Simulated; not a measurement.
# Migration in Al2ZnS4 (Fd-3m): H turning about S, charge +1, part 3 of 3

Aim: the barrier of one jump in Al2ZnS4 (Fd-3m) at charge +1: H turning about S. The model is a cell of 56 host atoms with 1 H put in; H is the atom that moves.

Plane-wave PAW DFT, PBEsol; nudged elastic band between two relaxed defect structures at fixed charge in a uniform background.

So far: Starting point; Relaxation of the start point, charge +1; Relaxation of the end point, charge +1.

### Step 4. Nudged elastic band, charge +1

3 movable images are laid between the ends on a pair-potential path, which keeps atoms from colliding in the first guess. Each image feels the true force across the path and a spring force along it. The highest image is set to climb to the top of the path.

This step: plane-wave PAW DFT, PBEsol; nudged elastic band between two relaxed defect structures at fixed charge in a uniform background.

Input file qp1_c56k1s.neb/input.yaml:

```yaml
crystal:
  lattice:
    - [9.9740448, 0.0, 0.0]
    - [0.0, 9.9740448, 0.0]
    - [0.0, 0.0, 9.9740448]
  atoms:
    - { symbol: Al, position: [0.37978673, 0.36464072, 0.62370506] }
    - { symbol: Al, position: [0.37478874, 0.87421155, 0.12236189] }
    - { symbol: Al, position: [0.87542293, 0.37303179, 0.12240367] }
    - { symbol: Al, position: [0.87706304, 0.8777905, 0.62302541] }
    - { symbol: Al, position: [0.37504109, 0.12326627, 0.8736137] }
    - { symbol: Al, position: [0.37249871, 0.62388775, 0.36573266] }
    - { symbol: Al, position: [0.87496197, 0.12374244, 0.37188125] }
    - { symbol: Al, position: [0.87563521, 0.62411671, 0.8776513] }
    - { symbol: Al, position: [0.125321, 0.12606936, 0.62197156] }
    - { symbol: Al, position: [0.12387425, 0.62382038, 0.12362652] }
    - { symbol: Al, position: [0.62520809, 0.12273246, 0.12200856] }
    - { symbol: Al, position: [0.6603369, 0.61448086, 0.61936052] }
    - { symbol: Al, position: [0.1257279, 0.37231914, 0.87411023] }
    - { symbol: Al, position: [0.12444529, 0.87554707, 0.37057234] }
    - { symbol: Al, position: [0.62437794, 0.37246552, 0.37028891] }
    - { symbol: Al, position: [0.62614097, 0.87273309, 0.87278566] }
    - { symbol: Zn, position: [0.25091606, 0.24963015, 0.2486419] }
    - { symbol: Zn, position: [0.23375292, 0.76042995, 0.76001282] }
    - { symbol: Zn, position: [0.75125537, 0.24848362, 0.75138805] }
    - { symbol: Zn, position: [0.74906515, 0.75006656, 0.2502811] }
    - { symbol: Zn, position: [-0.00060421, -0.00096069, -0.00305585] }
    - { symbol: Zn, position: [0.00500418, 0.49264315, 0.49121253] }
    - { symbol: Zn, position: [0.50131461, -0.00381006, 0.49426758] }
    - { symbol: Zn, position: [0.50145225, 0.49686791, -0.00492672] }
    - { symbol: S, position: [0.38418503, 0.1151818, 0.11411485] }
    - { symbol: S, position: [0.35673625, 0.6200726, 0.61263484] }
    - { symbol: S, position: [0.88276893, 0.11730121, 0.61346789] }
    - { symbol: S, position: [0.88150901, 0.61446307, 0.11635233] }
    - { symbol: S, position: [0.366849, 0.3641416, 0.8619562] }
    - { symbol: S, position: [0.36523111, 0.86355396, 0.36253715] }
    - { symbol: S, position: [0.86498447, 0.36397684, 0.36274168] }
    - { symbol: S, position: [0.86597209, 0.86426998, 0.86275832] }
    - { symbol: S, position: [0.38426499, 0.38473103, 0.38446346] }
    - { symbol: S, position: [0.38440566, 0.88290632, 0.88217532] }
    - { symbol: S, position: [0.88521516, 0.3836079, 0.88205219] }
    - { symbol: S, position: [0.8839047, 0.88336868, 0.38290237] }
    - { symbol: S, position: [0.36834831, 0.12873773, 0.63143399] }
    - { symbol: S, position: [0.3675516, 0.63227475, 0.12857635] }
    - { symbol: S, position: [0.86599403, 0.13243977, 0.13130804] }
    - { symbol: S, position: [0.88583434, 0.63418112, 0.63348205] }
    - { symbol: S, position: [0.1389517, 0.36702984, 0.63206105] }
    - { symbol: S, position: [0.13399966, 0.86513516, 0.13092779] }
    - { symbol: S, position: [0.63437907, 0.36455084, 0.1308365] }
    - { symbol: S, position: [0.63310256, 0.8586707, 0.63071833] }
    - { symbol: S, position: [0.13454247, 0.13294688, 0.86298209] }
    - { symbol: S, position: [0.13350428, 0.63385971, 0.36129463] }
    - { symbol: S, position: [0.63419187, 0.13243655, 0.36324989] }
    - { symbol: S, position: [0.63465406, 0.63129335, 0.8578504] }
    - { symbol: S, position: [0.1164296, 0.3826404, 0.1141613] }
    - { symbol: S, position: [0.11480379, 0.88756231, 0.61245856] }
    - { symbol: S, position: [0.61771902, 0.38309182, 0.61358568] }
    - { symbol: S, position: [0.61550334, 0.88111239, 0.11311657] }
    - { symbol: S, position: [0.11588371, 0.11574748, 0.38149081] }
    - { symbol: S, position: [0.11414258, 0.61360104, 0.88604514] }
    - { symbol: S, position: [0.61558548, 0.11304865, 0.88090776] }
    - { symbol: S, position: [0.61426043, 0.61437439, 0.38669931] }
    - { symbol: H, position: [0.46375919, 0.70715952, 0.6349116] }
total_charge: 1
basis:
  ecutwfc: 420
  xc_grid: 2
hamiltonian:
  xc: pbesol
kpoints:
  mp_grid: { grid: [1, 1, 1], shift: [0.25, 0.25, 0.25] }
scf:
  occupations: { method: fixed }
  max_iter: 100
output:
  forces: true
neb:
  images: 3
  f_tol: 0.04
  climbing: true
  initial_path: idpp
  max_iterations: 45
  order_check: false
  final_atoms:
    - { symbol: Al, position: [0.37258142, 0.3668903, 0.62276286] }
    - { symbol: Al, position: [0.37507433, 0.87490572, 0.12215324] }
[... 3 atom lines left out ...]
    - { symbol: Al, position: [0.379789, 0.62493839, 0.36330689] }
[... 5 atom lines left out ...]
    - { symbol: Al, position: [0.66040109, 0.6204961, 0.61315636] }
[... 2 atom lines left out ...]
    - { symbol: Al, position: [0.62434972, 0.3714674, 0.37111178] }
[... 2 atom lines left out ...]
    - { symbol: Zn, position: [0.23371857, 0.76154899, 0.7594792] }
[... 7 atom lines left out ...]
    - { symbol: S, position: [0.35665101, 0.6139181, 0.61892558] }
[... 6 atom lines left out ...]
    - { symbol: S, position: [0.38424988, 0.38570942, 0.38351996] }
[... 10 atom lines left out ...]
    - { symbol: S, position: [0.63460074, 0.85902133, 0.63009915] }
[... 3 atom lines left out ...]
    - { symbol: S, position: [0.63316255, 0.63195531, 0.85732822] }
[... 2 atom lines left out ...]
    - { symbol: S, position: [0.61423009, 0.3878799, 0.61307372] }
[... 4 atom lines left out ...]
    - { symbol: S, position: [0.61768167, 0.61479664, 0.38182124] }
    - { symbol: H, position: [0.46381498, 0.63667862, 0.70566436] }
```

Command:

```bash
$ dft run input.yaml --threads 8 --pin off --max-ram 14131MiB --backend cpu --events-out ev --progress --plain --runs-dir out
```

Numbers of over 12 decimals in the logs are rounded to 6 here.

The log of the run:

```text
[...]
Warning: neb: disabling space-group detection — the band's intermediate images generally break the endpoint symmetry, so the full k-mesh is solved, and no spatial operation symmetrises the density, except that a semilocal band can use its path's symmetry [...]
[...]
parallel-image band execution: 3 concurrent image workers
NEB image 0
Crystal: 57 atoms, lattice volume = 992.234 Å³
Basis set: ecut = 420 eV, 19381 PW (Γ), exchange–correlation on 144×144×144 points (8 copies of the dense FFT grid, shifted against one another)
Bands: 225, of which v1, the nominal top of the filled ones, is band 168 counted from 1 (167 counted from 0)
Symmetry: 1 space group operations
k-points: 1
[...]
SCF iter   1: F=—  HF=-63038.882655 eV  |F-HF|=—  |Δ(HF+E_count)|=         —  Δρ=7.15e-3  dr2=7.71e-1  ethr=1.77e-3  ⟨swp⟩=6.0  Hψ=878  notcnv=0  defer=54
[...]
SCF iter  10: F=-63038.655652 eV  HF=-63038.655652 eV  |F-HF|=1.89e-9  |Δ(HF+E_count)|=   8.53e-8  Δρ=1.13e-6  dr2=1.43e-8  ethr=2.98e-11  ⟨swp⟩=4.0  Hψ=701  notcnv=0
SCF 1 converged in 10 iterations: F = -63038.655652 eV  dr2 = 1.43e-8
[...]
NSCF: frozen V_eff on 1 k-points
NEB image 4
SCF iter   1: F=—  HF=-63038.877385 eV  |F-HF|=—  |Δ(HF+E_count)|=         —  Δρ=7.12e-3  dr2=7.60e-1  ethr=1.77e-3  ⟨swp⟩=5.0  Hψ=722  notcnv=0  defer=54
[...]
SCF iter  10: F=-63038.655577 eV  HF=-63038.655577 eV  |F-HF|=9.82e-10  |Δ(HF+E_count)|=   1.40e-7  Δρ=9.53e-7  dr2=1.16e-8  ethr=2.98e-11  ⟨swp⟩=4.0  Hψ=700  notcnv=0
SCF 2 converged in 10 iterations: F = -63038.655577 eV  dr2 = 1.16e-8
[...]
NEB end point (image 0): max|allowed force component| = 7.847e-3 eV/Å (the criterion of neb.relax_end_points is 1.000e-2)
NEB end point (image 4): max|allowed force component| = 1.086e-2 eV/Å (the criterion of neb.relax_end_points is 1.000e-2)
NEB image 1
SCF iter   1: F=—  HF=-63038.848457 eV  |F-HF|=—  |Δ(HF+E_count)|=         —  Δρ=7.15e-3  dr2=7.69e-1  ethr=1.77e-3  ⟨swp⟩=6.0  Hψ=877  notcnv=0  defer=54
[...]
SCF iter  10: F=-63038.621968 eV  HF=-63038.621968 eV  |F-HF|=0.00e0  |Δ(HF+E_count)|=   8.35e-8  Δρ=9.79e-7  dr2=1.12e-8  ethr=2.98e-11  ⟨swp⟩=4.0  Hψ=701  notcnv=0
SCF 3 converged in 10 iterations: F = -63038.621968 eV  dr2 = 1.12e-8
NEB image 2
SCF iter   1: F=—  HF=-63038.816140 eV  |F-HF|=—  |Δ(HF+E_count)|=         —  Δρ=7.15e-3  dr2=7.69e-1  ethr=1.77e-3  ⟨swp⟩=6.0  Hψ=876  notcnv=0  defer=54
[...]
SCF iter  10: F=-63038.590016 eV  HF=-63038.590016 eV  |F-HF|=6.98e-10  |Δ(HF+E_count)|=   9.08e-8  Δρ=9.18e-7  dr2=1.01e-8  ethr=2.98e-11  ⟨swp⟩=4.0  Hψ=690  notcnv=0
SCF 4 converged in 10 iterations: F = -63038.590016 eV  dr2 = 1.01e-8
NEB image 3
SCF iter   1: F=—  HF=-63038.848010 eV  |F-HF|=—  |Δ(HF+E_count)|=         —  Δρ=7.15e-3  dr2=7.69e-1  ethr=1.77e-3  ⟨swp⟩=6.0  Hψ=878  notcnv=0  defer=54
[...]
SCF iter  10: F=-63038.621686 eV  HF=-63038.621686 eV  |F-HF|=5.17e-10  |Δ(HF+E_count)|=   8.01e-8  Δρ=1.02e-6  dr2=1.19e-8  ethr=2.98e-11  ⟨swp⟩=4.0  Hψ=701  notcnv=0
SCF 5 converged in 10 iterations: F = -63038.621686 eV  dr2 = 1.19e-8
NEB iter   1: max|band force component| = 5.621e-1 eV/Å  barrier→ = 0.0656 eV  barrier← = 0.0656 eV  Δτ_max = 0.1834 Å  (50 SCF iters)
NEB image 1
[...]
SCF iter   7: F=-63038.641277 eV  HF=-63038.641277 eV  |F-HF|=1.46e-9  |Δ(HF+E_count)|=   1.29e-7  Δρ=1.41e-6  dr2=2.12e-8  ethr=2.98e-11  ⟨swp⟩=4.0  Hψ=729  notcnv=0
SCF 6 converged in 7 iterations: F = -63038.641277 eV  dr2 = 2.12e-8
NEB image 2
[...]
SCF iter   7: F=-63038.628525 eV  HF=-63038.628525 eV  |F-HF|=5.73e-9  |Δ(HF+E_count)|=   1.81e-7  Δρ=1.80e-6  dr2=3.32e-8  ethr=2.98e-11  ⟨swp⟩=4.0  Hψ=733  notcnv=0
SCF 7 converged in 7 iterations: F = -63038.628525 eV  dr2 = 3.32e-8
NEB image 3
[...]
SCF iter   7: F=-63038.641032 eV  HF=-63038.641032 eV  |F-HF|=2.36e-9  |Δ(HF+E_count)|=   1.29e-7  Δρ=1.42e-6  dr2=2.14e-8  ethr=2.98e-11  ⟨swp⟩=4.0  Hψ=729  notcnv=0
SCF 8 converged in 7 iterations: F = -63038.641032 eV  dr2 = 2.14e-8
NEB iter   2: max|band force component| = 4.316e-1 eV/Å  barrier→ = 0.0271 eV  barrier← = 0.0271 eV  CI = image 2  Δτ_max = 0.0392 Å  (21 SCF iters)
NEB image 1
[...]
SCF iter   6: F=-63038.647092 eV  HF=-63038.647092 eV  |F-HF|=4.02e-9  |Δ(HF+E_count)|=   3.95e-8  Δρ=1.78e-6  dr2=4.49e-8  ethr=2.98e-11  ⟨swp⟩=4.0  Hψ=729  notcnv=0
SCF 9 converged in 6 iterations: F = -63038.647092 eV  dr2 = 4.49e-8
NEB image 2
[...]
SCF iter   6: F=-63038.639908 eV  HF=-63038.639908 eV  |F-HF|=4.82e-9  |Δ(HF+E_count)|=   9.83e-8  Δρ=2.37e-6  dr2=7.62e-8  ethr=2.98e-11  ⟨swp⟩=5.0  Hψ=734  notcnv=0
SCF 10 converged in 6 iterations: F = -63038.639908 eV  dr2 = 7.62e-8
NEB image 3
[...]
SCF iter   6: F=-63038.646948 eV  HF=-63038.646948 eV  |F-HF|=4.37e-9  |Δ(HF+E_count)|=   3.25e-8  Δρ=1.77e-6  dr2=4.39e-8  ethr=2.98e-11  ⟨swp⟩=4.0  Hψ=729  notcnv=0
SCF 11 converged in 6 iterations: F = -63038.646948 eV  dr2 = 4.39e-8
NEB iter   3: max|band force component| = 9.059e-2 eV/Å  barrier→ = 0.0157 eV  barrier← = 0.0157 eV  CI = image 2  Δτ_max = 0.0134 Å  (18 SCF iters)
NEB image 1
[...]
SCF iter   6: F=-63038.647888 eV  HF=-63038.647888 eV  |F-HF|=7.93e-10  |Δ(HF+E_count)|=   1.67e-9  Δρ=8.73e-7  dr2=9.57e-9  ethr=2.98e-11  ⟨swp⟩=4.0  Hψ=573  notcnv=0
SCF 12 converged in 6 iterations: F = -63038.647888 eV  dr2 = 9.57e-9
NEB image 2
[...]
SCF iter   6: F=-63038.641276 eV  HF=-63038.641276 eV  |F-HF|=8.08e-10  |Δ(HF+E_count)|=  1.24e-10  Δρ=1.07e-6  dr2=1.62e-8  ethr=2.98e-11  ⟨swp⟩=4.0  Hψ=683  notcnv=0
SCF 13 converged in 6 iterations: F = -63038.641276 eV  dr2 = 1.62e-8
NEB image 3
[...]
SCF iter   6: F=-63038.647734 eV  HF=-63038.647734 eV  |F-HF|=1.46e-9  |Δ(HF+E_count)|=   5.20e-9  Δρ=9.06e-7  dr2=9.84e-9  ethr=2.98e-11  ⟨swp⟩=4.0  Hψ=636  notcnv=0
SCF 14 converged in 6 iterations: F = -63038.647734 eV  dr2 = 9.84e-9
NEB image 1
[...]
NEB image 3
[...]
NEB image 2
[...]
the band table was solved once a step of the walk had ended and its energy, with any forces and stress, was formed, with the checks that follow a solve (1095 applications of the Hamiltonian). They found nothing against the state; [...]
NEB iter   4: max|band force component| = 3.878e-2 eV/Å  barrier→ = 0.0144 eV  barrier← = 0.0143 eV  CI = image 2  Δτ_max = 0.0000 Å  (18 SCF iters)
SCF converged after 6 iterations
Free energy (F): -63038.641276 eV
[...]
Internal energy: -63038.641276 eV  (E = F + TS)
E sigma→0 (E₀):  -63038.641276 eV
Fermi energy:    6.156355 eV
[...]
--- Forces (eV/Å), atoms counted from 1 ---
  atom   1  Al    -0.00314686     0.01566582     0.00251230
  atom   2  Al     0.00127596    -0.00372191    -0.00091199
  [... 3 atoms left out ...]
  atom   6  Al    -0.00316064     0.00302110     0.01644491
  [... 5 atoms left out ...]
  atom  12  Al     0.03878157    -0.00254570    -0.00211994
  [... 2 atoms left out ...]
  atom  15  Al    -0.00472906    -0.00171329    -0.00153849
  [... 10 atoms left out ...]
  atom  26  S     -0.01601510    -0.02279993    -0.02302001
  [... 6 atoms left out ...]
  atom  33  S      0.00153189    -0.00369341    -0.00346045
  [... 10 atoms left out ...]
  atom  44  S      0.00110825    -0.00453559     0.00141157
  [... 6 atoms left out ...]
  atom  51  S     -0.00213304     0.00152035     0.00159056
  [... 4 atoms left out ...]
  atom  56  S     -0.00207282     0.00176847     0.00132063
  atom  57  H      0.02415843     0.00956726     0.00930381
  max |Σ_I F_I| component: 3.03e-5 eV/Å
--- Band table (eV) ---
[...]
this run last wrote the band of iteration 4 to <dir>
--- NEB band (5 images, 4 band iterations, 107 SCF iterations) ---
  forward barrier  = 0.014376 eV
  backward barrier = 0.014301 eV
  climbing image's point = of an order that was not read
  energies are F+E_penalty+E_count in eV, relative to image 0
  image     s (Å)  Δ vs image 0  max|band force component| (eV/Å)
      0    0.0000      0.000000                                 —
      1    0.2589      0.007764                          2.780e-2
  *   2    0.5178      0.014376                          3.878e-2
      3    0.7749      0.007918                          2.821e-2
      4    1.0319      0.000076                                 —
  climbing-image geometry (image 2):
  cell:  # Å, volume = 992.2336 Å³
    - [9.9740448, 0.0, 0.0]
    - [0.0, 9.9740448, 0.0]
    - [0.0, 0.0, 9.9740448]
  atoms:
    - { symbol: Al, position: [0.376189, 0.366033, 0.623634] }
    - { symbol: Al, position: [0.375058, 0.874394, 0.122055] }
    - { symbol: Al, position: [0.875092, 0.373049, 0.122433] }
    - { symbol: Al, position: [0.876432, 0.878573, 0.623004] }
    - { symbol: Al, position: [0.375064, 0.123272, 0.873167] }
    - { symbol: Al, position: [0.376173, 0.624846, 0.364792] }
    - { symbol: Al, position: [0.875095, 0.123657, 0.371823] }
    - { symbol: Al, position: [0.876435, 0.624226, 0.877350] }
    - { symbol: Al, position: [0.124638, 0.125573, 0.622153] }
    - { symbol: Al, position: [0.124631, 0.623380, 0.124345] }
    - { symbol: Al, position: [0.625213, 0.122967, 0.121737] }
    - { symbol: Al, position: [0.662682, 0.617427, 0.616202] }
    - { symbol: Al, position: [0.125046, 0.371781, 0.874253] }
    - { symbol: Al, position: [0.125044, 0.875476, 0.370554] }
    - { symbol: Al, position: [0.624151, 0.371957, 0.370726] }
    - { symbol: Al, position: [0.626754, 0.873323, 0.872106] }
    - { symbol: Zn, position: [0.250984, 0.249673, 0.248445] }
    - { symbol: Zn, position: [0.232184, 0.761232, 0.759999] }
    - { symbol: Zn, position: [0.750130, 0.250133, 0.750062] }
    - { symbol: Zn, position: [0.750127, 0.751290, 0.248903] }
    - { symbol: Zn, position: [-0.000399, -0.001256, -0.002486] }
    - { symbol: Zn, position: [0.005106, 0.492228, 0.491013] }
    - { symbol: Zn, position: [0.501712, -0.004089, 0.495278] }
    - { symbol: Zn, position: [0.501713, 0.496511, -0.005331] }
    - { symbol: S, position: [0.384195, 0.115079, 0.113854] }
    - { symbol: S, position: [0.351958, 0.614935, 0.613699] }
    - { symbol: S, position: [0.882171, 0.117636, 0.613341] }
    - { symbol: S, position: [0.882168, 0.614567, 0.116410] }
    - { symbol: S, position: [0.366097, 0.363930, 0.862350] }
    - { symbol: S, position: [0.366094, 0.863571, 0.362706] }
    - { symbol: S, position: [0.864758, 0.363905, 0.362680] }
    - { symbol: S, position: [0.866561, 0.864224, 0.862999] }
    - { symbol: S, position: [0.384122, 0.385225, 0.384001] }
    - { symbol: S, position: [0.384559, 0.882700, 0.881475] }
    - { symbol: S, position: [0.884560, 0.383833, 0.882116] }
    - { symbol: S, position: [0.884559, 0.883342, 0.382609] }
    - { symbol: S, position: [0.368103, 0.129348, 0.631207] }
    - { symbol: S, position: [0.368100, 0.632435, 0.128116] }
    - { symbol: S, position: [0.865963, 0.132484, 0.131258] }
    - { symbol: S, position: [0.887629, 0.634682, 0.633455] }
    - { symbol: S, position: [0.135960, 0.364468, 0.632324] }
    - { symbol: S, position: [0.134468, 0.864574, 0.131193] }
    - { symbol: S, position: [0.634190, 0.364536, 0.130971] }
    - { symbol: S, position: [0.634677, 0.858628, 0.630350] }
    - { symbol: S, position: [0.134470, 0.132421, 0.863347] }
    - { symbol: S, position: [0.135951, 0.633549, 0.363234] }
    - { symbol: S, position: [0.634191, 0.132198, 0.363307] }
    - { symbol: S, position: [0.634682, 0.631574, 0.857404] }
    - { symbol: S, position: [0.116096, 0.382569, 0.114349] }
    - { symbol: S, position: [0.114418, 0.887738, 0.612095] }
    - { symbol: S, position: [0.615974, 0.385950, 0.613442] }
    - { symbol: S, position: [0.615660, 0.881539, 0.112388] }
    - { symbol: S, position: [0.116096, 0.115575, 0.381342] }
    - { symbol: S, position: [0.114418, 0.613320, 0.886509] }
    - { symbol: S, position: [0.615662, 0.113612, 0.880315] }
    - { symbol: S, position: [0.615967, 0.614668, 0.384727] }
    - { symbol: H, position: [0.462441, 0.673890, 0.672526] }
```

Wall time 94 s (8 threads of AMD EPYC 7R43, shared host); peak memory 3.9 GiB; 10 min of CPU time.

The column dr2 measures how far the density is from self-consistency, as an energy; F and HF (Harris–Foulkes) agree once it is small.

Images along the path:

| image | path (Å) | energy (eV) | H57: x, y, z (Å) |
| --- | --- | --- | --- |
| 0 | 0.000 | 0.0000 | 4.626, 7.053, 6.333 |
| 1 | 0.259 | 0.0078 | 4.618, 6.893, 6.522 |
| 2 | 0.518 | 0.0144 | 4.612, 6.721, 6.708 |
| 3 | 0.775 | 0.0079 | 4.618, 6.537, 6.879 |
| 4 | 1.032 | 0.0001 | 4.626, 6.350, 7.038 |

This step gave:

| Property | Result |
| --- | --- |
| free energy | -63038.6413 eV |
| barrier forward | 0.01438 eV |
| barrier backward | 0.01430 eV |
| end less start | 7.55e-5 eV |
| hop length | 0.9961 Å |

Track of the atom that was set to move:

| image | x (Å) | y (Å) | z (Å) | nearest neighbour | distance (Å) |
| --- | --- | --- | --- | --- | --- |
| 0 | 4.626 | 7.053 | 6.333 | S | 1.394 |
| 1 | 4.618 | 6.893 | 6.522 | S | 1.384 |
| 2 | 4.612 | 6.721 | 6.708 | S | 1.38 |
| 3 | 4.618 | 6.537 | 6.879 | S | 1.384 |
| 4 | 4.626 | 6.35 | 7.038 | S | 1.394 |

The band met its tolerance of 0.04 eV/Å after 4 iterations, with image 2 on top (the start counts as 0). H57, which moves farthest between the ends, has 1 S at 1.39 Å nearest at the start and 1 S at 1.38 Å at the top.

### Step 5. Results

| Property | Result |
| --- | --- |
| barrier forward | 0.01 eV |
| barrier backward | 0.01 eV |
| end less start | 0.00 eV |
| hop length | 1.00 Å |
| band iterations, as the log counts them | 4 |

The top of the band lies 0.01 eV above the start and 0.01 eV above the end, which are alike in energy and neighbours. For hydrogen, zero-point energy and tunnelling change the rate much, so no rate follows from this barrier alone. The order of the top as a saddle was not checked for all atoms, so a bent path could be lower. No image-charge correction is applied; it largely cancels along a path if the charge stays localised alike. What this leaves open: one k-point off the zone centre stands for the whole zone.

[Logs are printed without paths, hosts, clocks, repeated set-up lines and the standing remarks that a program may print on its own settings, such as how far it seeks lower states.]

[Hosts, paths, dates, database ids (printed as entryN), source tags and the programs' standing remarks are cut or masked in the printed files.]
